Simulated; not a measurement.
# From PBE to G0W0: SnS2 (layers cut from the bulk crystal), part 2 of 2

Wanted: the fundamental gap of SnS2 (layers cut from the bulk crystal) with a many-body correction, and what it costs.

PBE, then G0W0 on it, plane waves, PAW. Known limits of the many-body steps: not at the basis limit; coarse mesh for a sheet; no spin-orbit coupling.

So far. Step 3 (The PBE band structure): The gap is indirect, with the least direct gap 0.22 eV higher.

## (4) The quasiparticle correction

G0W0 replaces the xc potential by the self-energy, built once from these orbitals. Only a window of levels is corrected, while the sums run over the empty bands that the input names. This step takes PAW set soft_1 files.

This step: G0W0 on PBE, plane waves, PAW; PAW set soft_1.

The input, input.yaml:

```yaml
crystal:
  lattice:
    - [3.6674883422, 0.0, 0.0]
    - [-1.8337441711, 3.1761380724, 0.0]
    - [0.0, 0.0, 40.8]
  atoms:
    - { symbol: S, position: [0.0, 0.0, 0.3920838317] }
    - { symbol: Sn, position: [0.3333333333, 0.6666666667, 0.4284140524] }
    - { symbol: S, position: [0.6666666667, 0.3333333333, 0.4646837658] }
    - { symbol: S, position: [0.0, 0.0, 0.535339568] }
    - { symbol: Sn, position: [0.6666666667, 0.3333333333, 0.5716199802] }
    - { symbol: S, position: [0.3333333333, 0.6666666667, 0.6079161683] }
  periodic: [true, true, false]
kpoints:
  mp_grid: { grid: [6, 6, 1] }
hamiltonian:
  xc: pbe
  pseudopotentials: { kind: paw, paw: { folder: soft_1 } }
scf:
  occupations: { method: fixed }
  convergence: { dr2_threshold: 1.0e-10 }
gw:
  n_empty_bands: 565
  ecut_chi: 65.0
  qp_bands: [v2, c2]
  qp_kpoints: band_edges
  screening: { model: contour_deformation }
```

On the command line:

```console
$ dft run input.yaml --threads 4 --pin off --max-ram 17510MiB --backend cpu --events-out ev --progress --plain --runs-dir out
```

Numbers of over 12 decimals in the logs are rounded to 6 here.

What it wrote:

```text
[...]
Crystal: 6 atoms, lattice volume = 475.257 Å³
Basis set: ecut = 420 eV, 9257 PW (Γ)
Bands: 32, of which v1, the nominal top of the filled ones, is band 26 counted from 1 (25 counted from 0)
Symmetry: 6 space group operations
[...]
k-points: 7 of 36 (time reversal used)
[...]
SCF iter   1: F=—  HF=-15660.065693 eV  |F-HF|=—  |Δ(HF+E_count)|=         —  Δρ=2.17e-2  dr2=3.57e0  ethr=3.10e-3  ⟨swp⟩=7.7  Hψ=1218  notcnv=0  defer=28
[...]
SCF iter  16: F=-15659.035293 eV  HF=-15659.035293 eV  |F-HF|=9.09e-11  |Δ(HF+E_count)|=  8.00e-11  Δρ=3.70e-8  dr2=3.87e-11  ethr=1.00e-12  ⟨swp⟩=23.3  Hψ=1634  notcnv=0
SCF 1 converged in 16 iterations: F = -15659.035293 eV  dr2 = 3.87e-11
[...]
G₀W₀ screening: q 1/7
[... further progress lines ...]
SCF converged after 16 iterations
Free energy (F): -15659.035293 eV
[...]
Internal energy: -15659.035293 eV  (E = F + TS)
E sigma→0 (E₀):  -15659.035293 eV
Fermi energy:    -6.734352 eV
[...]
--- Band table (eV; the first three rows and the last of 7) ---
  k-point 0: bands = [... 22 lower, -6.9182, -6.9182, -6.8439, -6.8439, -4.5500, -3.8995, -2.9694, -2.8929, ... 2 higher]
  k-point 1: bands = [... 22 lower, -7.6797, -6.9444, -6.8564, -6.7344, -3.8744, -3.7867, -2.1228, -1.9652, ... 2 higher]
  k-point 2: bands = [... 22 lower, -7.4986, -7.0398, -7.0281, -6.8631, -4.7989, -4.5800, -1.9304, -1.7240, ... 2 higher]
  k-point 6: bands = [... 22 lower, -7.7165, -7.4669, -7.4453, -7.1525, -4.1314, -4.0791, -0.9762, -0.7153, ... 2 higher]
--- G₀W₀: contour deformation, 6 samples at zero and on the imaginary axis and 2 off it, 36 q-points, 565 empty bands' worth ---
  eigenvalues of the whole cell's RPA ε∞ on this k-mesh (on a slab, of 1 + 4πα/V) = 1.2323, 3.1547, 3.1547; static W/v taken at q = 0 is 0.478137
  gw.qp_kpoints: band_edges: 7 of 7 stored k-points solved, in 1 pass; an edge of the gap read off the rows below is read off those points alone
    ik  band        ε_KS         Σx   Σc(E_QP)       V_xc       Z   E_QP_lin       E_QP  E_QP is
     0    25     -6.8439   -18.2888     1.9665   -15.9491  0.7324    -7.2204    -7.2171  root
     0    26     -6.8439   -18.2888     1.9665   -15.9491  0.7324    -7.2204    -7.2171  root
     0    27     -4.5500   -11.6004    -3.0336   -15.3045  0.7752    -3.8723    -3.8795  root
     0    28     -3.8995   -11.8815    -3.2039   -15.8350  0.7644    -3.1382    -3.1499  root
     1    25     -6.8564   -18.1755     2.0172   -15.7718  0.7309    -7.2464    -7.2429  root
     1    26     -6.7344   -18.2549     1.9647   -15.9175  0.7336    -7.1101    -7.1071  root
     1    27     -3.8744   -11.7649    -3.2999   -15.8480  0.7552    -3.0770    -3.0911  root
     1    28     -3.7867   -11.7813    -3.3352   -15.9067  0.7534    -2.9816    -2.9967  root
     2    25     -7.0281   -17.9704     2.3136   -15.1880  0.7273    -7.5026    -7.4968  root
     2    26     -6.8631   -18.2113     2.0258   -15.7903  0.7314    -7.2619    -7.2583  root
     2    27     -4.7989   -10.7876    -3.0741   -14.5441  0.7649    -4.1086    -4.1166  root
     2    28     -4.5800   -10.7211    -3.1839   -14.6046  0.7631    -3.8708    -3.8804  root
     3    25     -7.1485   -18.0635     2.1484   -15.4873  0.7258    -7.5813    -7.5763  root
     3    26     -6.9535   -18.2038     2.0639   -15.7331  0.7300    -7.3643    -7.3603  root
     3    27     -5.2846   -10.6853    -2.8904   -14.2028  0.7677    -4.6517    -4.6575  root
     3    28     -5.0555   -10.7887    -2.9916   -14.4380  0.7658    -4.3906    -4.3978  root
     4    25     -7.2180   -17.7796     2.3110   -14.9888  0.7253    -7.7043    -7.6977  root
     4    26     -6.7773   -18.1726     2.2010   -15.5393  0.7306    -7.2140    -7.2096  root
     4    27     -3.9900   -11.7176    -3.2768   -15.7884  0.7506    -3.1811    -3.1960  root
     4    28     -3.8142   -11.7756    -3.3774   -15.9634  0.7472    -2.9854    -3.0038  root
     5    25     -7.1770   -17.8631     2.3177   -15.0692  0.7237    -7.6596    -7.6531  root
     5    26     -7.0161   -18.0275     2.2605   -15.3129  0.7269    -7.4756    -7.4701  root
     5    27     -4.4077   -11.3404    -3.1148   -15.1942  0.7559    -3.6577    -3.6688  root
     5    28     -4.2629   -11.3919    -3.2026   -15.3559  0.7531    -3.4886    -3.5015  root
     6    25     -7.4453   -17.6831     2.4147   -14.7670  0.7167    -7.9552    -7.9466  root
     6    26     -7.1525   -17.9363     2.2966   -15.1766  0.7242    -7.6216    -7.6156  root
     6    27     -4.1314   -11.1511    -3.2751   -15.1947  0.7518    -3.3495    -3.3630  root
     6    28     -4.0791   -11.3190    -3.3075   -15.4091  0.7492    -3.2817    -3.2966  root
```

It took 10 min on 4 threads of Arm Neoverse V1, shared host; peak memory 7.1 GiB; 39 min of CPU time.

Numbers from this step:

```
bands summed                                 : 591
plane waves in the screening matrix          : 599
q-points in the mesh                         : 36
G0W0 gap on the mesh                         : 2.450 eV
k of the valence top                         : 0, 0.1667, 0
k of the conduction bottom                   : 0, -0.5, 0
starting gap on the mesh                     : 1.450 eV
Z at the valence top                         : 0.7336
Z at the conduction bottom                   : 0.7677
least direct G0W0 gap on the computed points : 2.703 eV
```

The gap on the mesh goes from 1.45 eV to 2.45 eV, a correction of +1.00 eV. Between the two edge states, bare exchange in place of the xc potential would open the gap by 5.85 eV, and correlation takes back 4.86 eV.

Limits: finite bands, cutoff and mesh; coarse mesh for a sheet; no spin-orbit coupling. v1 is the top filled band, c1 the lowest empty one. Levels before and after the correction, in eV, zero at the valence-band top of each column:

|  | conduction bottom | valence top |
| --- | --- | --- |
| Kohn-Sham | 1.45 | 0.00 |
| G0W0 | 2.45 | 0.00 |

|  | level | occupation | energy (eV) |
| --- | --- | --- | --- |
| Kohn-Sham | (0 0.167 0) v2 | 2 | -0.122 |
| Kohn-Sham | (0 0.167 0) v1 | 2 | 0.000 |
| Kohn-Sham | (0 0.167 0) c1 | 0 | 2.860 |
| Kohn-Sham | (0 0.167 0) c2 | 0 | 2.948 |
| Kohn-Sham | (0 -0.5 0) v2 | 2 | -0.414 |
| Kohn-Sham | (0 -0.5 0) v1 | 2 | -0.219 |
| Kohn-Sham | (0 -0.5 0) c1 | 0 | 1.450 |
| Kohn-Sham | (0 -0.5 0) c2 | 0 | 1.679 |
| G0W0 | (0 0.167 0) v2 | 2 | -0.136 |
| G0W0 | (0 0.167 0) v1 | 2 | 0.000 |
| G0W0 | (0 0.167 0) c1 | 0 | 4.016 |
| G0W0 | (0 0.167 0) c2 | 0 | 4.110 |
| G0W0 | (0 -0.5 0) v2 | 2 | -0.469 |
| G0W0 | (0 -0.5 0) v1 | 2 | -0.253 |
| G0W0 | (0 -0.5 0) c1 | 0 | 2.450 |
| G0W0 | (0 -0.5 0) c2 | 0 | 2.709 |

How the two edges are built up, in eV (the quasiparticle level is the starting level plus Σx plus Σc less Vxc):

| run | edge | start | Σx | Σc | Vxc | Z | QP |
| --- | --- | --- | --- | --- | --- | --- | --- |
| G0W0 | valence top | -6.73 | -18.25 | 1.96 | -15.92 | 0.73 | -7.11 |
| G0W0 | conduction bottom | -5.28 | -10.69 | -2.89 | -14.20 | 0.77 | -4.66 |

## (5) Spin-orbit coupling

Spin-orbit coupling can split or shift the edges; a non-collinear run measures by how much.

This step: DFT, PBE with spin-orbit coupling, plane waves, PAW; PAW set soft_1.

input.yaml: that of step 4 with these lines changed.

```diff
@@ -15,13 +15,25 @@
   mp_grid: { grid: [6, 6, 1] }
+  band_path:
+    path:
+      - [0.0, 0.0, 0.0]
+      - [0.5, 0.0, 0.0]
+      - [0.3333333333, 0.3333333333, 0.0]
+      - [0.15, 0.0, 0.0]
+    npoints: 1
 hamiltonian:
   xc: pbe
-  pseudopotentials: { kind: paw, paw: { folder: soft_1 } }
+  pseudopotentials: { kind: paw_fr, paw: { folder: soft_1 } }
 scf:
   occupations: { method: fixed }
-  convergence: { dr2_threshold: 1.0e-10 }
-gw:
-  n_empty_bands: 565
-  ecut_chi: 65.0
-  qp_bands: [v2, c2]
-  qp_kpoints: band_edges
-  screening: { model: contour_deformation }
+  n_extra_bands: 12
+magnetization:
+  noncollinear: true
+  spin_orbit: true
+output:
+  eigenvalues: true
+  forces: true
+  stress: true
+  write_density: true
+  write_potential: true
+  elf: true
+  volumetric_format: npy
```

What it wrote:

```text
[...]
non-collinear run that drives no moment, with spin-orbit: no starting moment large enough to seed its density (crystal.atoms[].spin), no starting occupations that ask for one, no magnetisation constraint and no magnetic field, so the semilocal B_xc is pinned to zero
Crystal: 6 atoms, lattice volume = 475.257 Å³
Basis set: ecut = 420 eV, 9257 PW (Γ), exchange–correlation on 50×50×576 points (8 copies of the dense FFT grid, shifted against one another)
Bands: 64, of which v1, the nominal top of the filled ones, is band 52 counted from 1 (51 counted from 0)
Symmetry: 6 space group operations + 6 with time reversal
[...]
k-points: 7 of 36 (time reversal used)
Projection manifold: j_resolved (fully-relativistic pseudo-atomic orbitals)
[...]
SCF iter   1: F=—  HF=-15664.346268 eV  |F-HF|=—  |Δ(HF+E_count)|=         —  Δρ=2.18e-2  dr2=3.60e0  dr2_m=0.00e0 (ungated)  ethr=3.10e-3  |M|=0.00e0 ∫|m|=0.00e0 μB  |m|>n=0.0e0 m-floor=0.0e0 τ_xc=0.0e0  β_m=0.30  ⟨swp⟩=7.0  Hψ=2409  notcnv=0  defer=56
[...]
spin=Noncollinear: Resta preconditioning applied to the charge; magnetization (m_x, m_y, m_z) channels mix plain (no charge-response kernel on spin).
SCF iter   2: F=—  HF=-15663.486557 eV  |F-HF|=—  |Δ(HF+E_count)|=   8.60e-1  Δρ=1.24e-2  dr2=7.71e-1  dr2_m=0.00e0 (ungated)  ethr=3.10e-3  |M|=0.00e0 ∫|m|=0.00e0 μB  |m|>n=0.0e0 m-floor=0.0e0 τ_xc=0.0e0  β_m=0.41  ⟨swp⟩=3.9  Hψ=904  notcnv=0  defer=56
[...]
SCF iter  13: F=-15663.328908 eV  HF=-15663.328908 eV  |F-HF|=1.35e-9  |Δ(HF+E_count)|=   4.48e-8  Δρ=6.53e-7  dr2=3.55e-9  dr2_m=0.00e0 (ungated)  ethr=1.92e-10  |M|=0.00e0 ∫|m|=0.00e0 μB  |m|>n=0.0e0 m-floor=0.0e0 τ_xc=0.0e0  ⟨swp⟩=37.1  Hψ=6443  notcnv=0
SCF 1 converged in 13 iterations: F = -15663.328908 eV  dr2 = 3.55e-9
[...]
SCF converged after 13 iterations
Magnetization: |M| = 0.0000 μB,  M = (+0.0000, +0.0000, +0.0000) μB
Absolute magnetization: 0.0000 μB (∫|m|)
  site 0: m = (+0.0000, +0.0000, +0.0000) μB, |m| = 0.0000 μB  (R = 1.07 Å)
  site 1: m = (+0.0000, +0.0000, +0.0000) μB, |m| = 0.0000 μB  (R = 1.07 Å)
  site 2: m = (+0.0000, +0.0000, +0.0000) μB, |m| = 0.0000 μB  (R = 1.07 Å)
  site 3: m = (+0.0000, +0.0000, +0.0000) μB, |m| = 0.0000 μB  (R = 1.07 Å)
  site 4: m = (+0.0000, +0.0000, +0.0000) μB, |m| = 0.0000 μB  (R = 1.07 Å)
  site 5: m = (+0.0000, +0.0000, +0.0000) μB, |m| = 0.0000 μB  (R = 1.07 Å)
Free energy (F): -15663.328908 eV
[...]
Internal energy: -15663.328908 eV  (E = F + TS)
E sigma→0 (E₀):  -15663.328908 eV
Fermi energy:    -6.729645 eV
[...]
--- Forces (eV/Å), atoms counted from 1 ---
  atom   1  S      0.00000000    -0.00000000    -0.08523492
  atom   2  Sn    -0.00000000     0.00000000    -0.06536905
  atom   3  S      0.00000000     0.00000000    -0.02285536
  atom   4  S      0.00000000     0.00000000     0.02407058
  atom   5  Sn     0.00000000    -0.00000000     0.06491376
  atom   6  S      0.00000000    -0.00000000     0.08447910
  max |Σ_I F_I| component: 4.11e-6 eV/Å
--- 2D stress c σ (N/m, compression-positive) ---
        2.428740      -0.000000       0.000000
        0.000000       2.428740       0.000000
        0.000000       0.000000       0.000000
  P = ½ c Tr σ = 2.4287 N/m
--- Band table (eV; the first three rows and the last of 7) ---
  k-point 0: bands = [... 48 lower, -6.8650, -6.8650, -6.8187, -6.8187, -4.5443, -4.5443, -3.8941, -3.8941, ... 8 higher]
  k-point 1: bands = [... 48 lower, -6.8537, -6.8519, -6.7302, -6.7296, -3.8723, -3.8711, -3.7845, -3.7841, ... 8 higher]
  k-point 2: bands = [... 48 lower, -7.0301, -7.0179, -6.8589, -6.8580, -4.7958, -4.7937, -4.5782, -4.5752, ... 8 higher]
  k-point 6: bands = [... 48 lower, -7.4491, -7.4391, -7.1546, -7.1474, -4.1276, -4.1262, -4.0752, -4.0740, ... 8 higher]
```

The job ended after 40 s (4 threads; peak memory 2.3 GiB).

Numbers from this step:

* gap: 1.450 eV
* valence top at: k = (0.150, 0.000, 0.000)
* conduction bottom at: M
* least direct gap: 1.671 eV
* cell height: 40.8 Å
* thickness between outer atoms: 8.806 Å
* ionisation potential (top face): 6.719 eV
* electron affinity (top face): 5.270 eV

The gap is that of PBE.

With spin-orbit coupling the PBE gap goes from 1.449 eV to 1.450 eV, a change of +0.001 eV, read at the same corners and edge points and on the mesh. Added to the G0W0 gap, 2.448 eV (2.450 eV on the mesh, less 0.001 eV for edges off it), it gives 2.450 eV.

## (6) Summary of results

```yaml
pbe_gap: 1.45 eV, indirect
g0w0_gap_on_the_mesh: 2.45 eV, from k = (0.000, 0.167, 0.000) to k = (0.000, -0.500, 0.000)
with_the_spin_orbit_change: 2.45 eV
gw_settings: 6×6×1 mesh, 565 empty bands, screening to 65 eV, PAW set soft_1 files
known_limits: not at the basis limit; coarse mesh for a sheet
```

The correction moves the gap on the mesh from 1.45 eV to 2.45 eV (+1.00 eV): the valence edge shifts by −0.37 eV and the conduction edge by +0.63 eV on the run's own scale; in a sheet such absolute shifts are far from their band limit. Z is 0.73 and 0.77 at the edges, as usual for well-defined quasiparticles. The GW step took 10 min, about 61 times the 9.9 s of the PBE step. The run is at finite bands, cutoff and mesh; with a second rung (259 bands and 36 eV gave 2.46 eV, 591 bands and 65 eV 2.45 eV), a line in one over the bands estimates the limit at 2.44 eV on this mesh. The mesh in the plane is coarse for a sheet; gap and any exciton binding can still move on denser ones.

[Paths, hosts, dates, memory and timing lines, banners, echoed tables and standing remarks are left out of the program output.]

[Logs are printed without paths, hosts, clocks, repeated set-up lines and the standing remarks that a program may print on its own settings, such as how far it seeks lower states.]

[Runs of the session that timed out or met a known fault of the program may be left out.]

[Cells called generated may have been cut or substituted from an entry of the Crystallography Open Database or the Materials Project.]

[Hosts, paths, dates, database ids (printed as entryN), source tags and the programs' standing remarks are cut or masked in the printed files.]
